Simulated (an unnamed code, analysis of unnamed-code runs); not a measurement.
# Reproducing a measured local vibrational mode: Li vacancy with H in LiTaO3, part 2 of 2

Aim: the local vibrational mode of the Li vacancy with H in LiTaO3, to be set beside the measurement. Set-up: PBE, 80-site cell, PBE lattice, 420 eV, k: the single point 1/4 1/4 1/4. The model is a cell of 80 host atoms with 1 Li taken out and 1 H put in. The frequencies come from force constants among the defect atom and its neighbours, with the masses of the isotopes named. A local or semilocal functional is the cheapest first rung.

unnamed code; PBE, 80-site cell, PBE lattice, 420 eV, k: the single point 1/4 1/4 1/4.

So far: The starting structure; Relaxation, charge 0.

## (2) Relaxation, charge 0 (continued)

Level of this step: plane-wave PAW DFT, PBE; relaxation of all atoms of a defect supercell (unnamed code).

Step by step:

```tsv
step	energy less that of the first step (eV)	largest force component (eV/Å)
1	0.0000	2.5088
2	-0.7295	0.9001
3	-0.8262	0.5822
4	-0.8800	0.2820
5	-0.9032	0.1187
6	-0.8985	0.1179
7	-0.9127	0.0572
8	-0.9133	0.0353
9	-0.9136	0.0149
10	-0.9138	0.0070
```

Relaxation step 6 was tried and not accepted.

The atoms that moved most (Å, from the sites as typed, ahead of the random displacement):

```tsv
atom	dx	dy	dz	length
H80	0.093	0.070	0.248	0.274
Ta13	0.079	-0.130	0.086	0.175
Li62	-0.013	0.002	0.116	0.117
Li1	-0.016	-0.100	0.009	0.102
O37	0.048	0.070	0.018	0.087
O65	-0.026	0.080	0.019	0.086
O56	0.072	-0.038	0.023	0.084
Ta34	-0.045	0.026	-0.055	0.076
```

Neighbours of the ideal centre at the end:

```tsv
atom	distance (Å)
H80	1.102
O37	2.005
O56	2.156
O65	2.157
O60	2.347
O68	2.351
O39	2.360
Ta3	2.994
Ta64	3.023
Ta54	3.042
```

Neighbours of the added atoms: H80: O37 0.98, O56 2.57, Ta13 2.63 Å.

Read from the output:

```
free energy : -189334.9177 eV
```

The relaxation ends 11 meV an atom lower than the displaced start, with a largest force component of 0.0070 eV/Å.

## (3) Local vibrational modes

A local mode lives on the defect and the atoms next to it, so only the sites listed in the input are displaced, which costs far fewer SCF runs than the whole cell would.

This step: plane-wave PAW DFT, PBE; finite-displacement force constants among the atoms nearest to a defect, the others at rest.

File modes/input.yaml:

```yaml
crystal:
  lattice:
    - [5.1915499, 2.9973427, 9.28150884]
    - [-5.1915499, 2.9973427, 9.28150884]
    - [0.0, -5.9946855, 9.28150881]
  atoms:
    - { symbol: Li, position: [0.35193729, 0.355039039, 0.370175467] }
    - { symbol: Li, position: [0.113434939, 0.106394899, 0.104135446] }
    - { symbol: Ta, position: [0.499811234, 0.50001463, 0.500645334] }
[... 30 atom lines left out ...]
    - { symbol: Ta, position: [0.244938349, 0.753543717, 0.744896071] }
[... 2 atom lines left out ...]
    - { symbol: O, position: [0.44967886, 0.636443803, 0.811599667] }
[... 1 atom line left out ...]
    - { symbol: O, position: [0.379490497, 0.69295014, 0.567410387] }
[... 14 atom lines left out ...]
    - { symbol: Ta, position: [0.746398835, 0.253649046, 0.747352504] }
[... 1 atom line left out ...]
    - { symbol: O, position: [0.824402686, 0.432268596, 0.641638753] }
[... 3 atom lines left out ...]
    - { symbol: O, position: [0.565413956, 0.382390937, 0.692615743] }
[... 3 atom lines left out ...]
    - { symbol: Ta, position: [0.746817891, 0.745963634, 0.255100822] }
    - { symbol: O, position: [0.63921441, 0.826356696, 0.432281937] }
[... 1 atom line left out ...]
    - { symbol: O, position: [0.939468607, 0.635869961, 0.319611532] }
    - { symbol: O, position: [0.691533705, 0.565597445, 0.381763633] }
[... 11 atom lines left out ...]
    - { symbol: H, position: [0.544338775, 0.627166496, 0.718760924] }
basis:
  ecutwfc: 420
  xc_grid: 2
hamiltonian:
  xc: pbe
kpoints:
  mp_grid: { grid: [1, 1, 1], shift: [0.25, 0.25, 0.25] }
scf:
  occupations: { method: fermi_dirac, width: 0.01 }
  max_iter: 120
output: {}
checkpoint:
  read: "../relax.run"
phonons:
  supercell: [1, 1, 1]
  displaced_sites: [12, 36, 55, 64, 79]
```

Launch:

```console
$ dft run input.yaml --threads 4 --pin off --max-ram 7536MiB --backend cpu --events-out ev --progress --plain --runs-dir out
```

Numbers of over 12 decimals in the logs are rounded to 6 here.

What it wrote:

```text
[...]
Crystal: 80 atoms, lattice volume = 866.569 Å³
Basis set: ecut = 420 eV, 16993 PW (Γ), exchange–correlation on 150×150×150 points (8 copies of the dense FFT grid, shifted against one another)
Bands: 351, of which v1, the nominal top of the filled ones, is band 271 counted from 1 (270 counted from 0)
Symmetry: 1 space group operations
k-points: 1
[...]
Stability of the state it starts from, as read at its close in the unpolarized treatment: not read negative (Ritz values of 1 − χ₀K, real part plus size of imaginary part, from 1.1 to 1.3, by its mixing steps under no symmetry)
[...]
iter 1 solved again at ethr=1.36e-12 eV; its pass at ethr=3.10e-3 eV (dr2=7.40e-9 eV) is discarded
[...]
SCF iter   4: F=-189334.917658 eV  HF=-189334.917658 eV  |F-HF|=5.82e-11  |Δ(HF+E_count)|=   1.16e-9  Δρ=7.05e-8  dr2=5.96e-11  ethr=1.00e-12  ⟨swp⟩=3.0  Hψ=1262  notcnv=0
[...]
symmetry images taken by strict's conditions (phonons.symmetry_images: auto; settled by no image being taken that strict refuses)
  force constants formed among 5 of 80 sites (Ta 12, O 36, O 55, O 64, H 79); the other 75 at rest. The modes move the named sites alone.
  the frequencies, the zero-point energy and the sums are of the block with the acoustic sum rule laid on its rows. Row sums over every site: 1.4e-4 eV/Å² at the most
  transpose residual: 4.9e-4 eV/Å²
  largest component of a force at the reference: 6.1e-3 eV/Å on a named site, 7.0e-3 eV/Å on a site at rest
  frequencies among the named sites at Γ of the cell (cm⁻¹): 189.43 208.25 219.48 244.43 294.77 299.92 339.43 357.13 361.55 490.51 505.30 698.45 702.64 951.82 3589.00
  unstable modes among the named sites: 0
  frequencies as built, with no sum rule (cm⁻¹): 189.43 208.25 219.48 244.42 294.77 299.92 339.43 357.13 361.55 490.50 505.28 698.44 702.64 951.80 3589.00
  zero-point energy: 0.585956 eV/cell   skipped modes (ω ≤ 0): 0
  not written: the harmonic force-constant file, the file of eigenvectors (these modes' are written with the force constants), the density of states and the dispersion, which are of every site
[key lines of the parts left out:]
SCF converged after 4 iterations
Free energy (F): -189334.917658 eV
Fermi energy:    9.279225 eV
```

Run time: 4.9 min. Hardware: 4 threads of Intel Xeon Platinum 8375C at 2.90GHz (Ice Lake), shared host; peak memory 2 GiB; 18 min of CPU time.

In the SCF lines HF is the Harris–Foulkes energy and dr2 the Hartree energy of the density residual, in eV; the loop may stop once dr2 is under the threshold and the program's other checks hold. Hψ counts applications of the Hamiltonian.

Read from the output:

| Item | Value |
| --- | --- |
| free energy | -189334.9177 eV |

The modes with the largest weight on the probed atoms (the light atom of a pair), for the masses of each isotope. Modes of the displaced atoms (local only where they lie over the host's phonons):

```tsv
isotopes	mode (cm⁻¹)	share of the defect atoms
H	3589	0.942
H	951.9	0.923
H	505.3	0.851
D	2612	0.889
D	711.2	0.582
D	390.7	0.569
```

## (4) Outcome

```json
{
 "distance from the defect atom to its nearest neighbour": "0.978 Å",
 "O-H stretch, 1H": "3589 cm⁻¹",
 "time of the whole chain": "6.9 min on 4 threads"
}
```

O-H stretch, 1H: computed 3589 cm⁻¹, measured 3475 cm⁻¹; 114 cm⁻¹ (3 %) above the measurement. The computed value is harmonic, while the measured line is the anharmonic fundamental, which for X–H stretches usually lies a few per cent lower. Only the named neighbours move, so modes near the host's band are approximate.

[Logs are printed without paths, hosts, clocks, repeated set-up lines and the standing remarks that a program may print on its own settings, such as how far it seeks lower states.]

[Hosts, paths, dates, database ids (printed as entryN), source tags and the programs' standing remarks are cut or masked in the printed files.]

[For some hosts the program warned that the k-mesh of the response run may be too coarse for force constants and the static dielectric constant; such warnings are not shown here.]
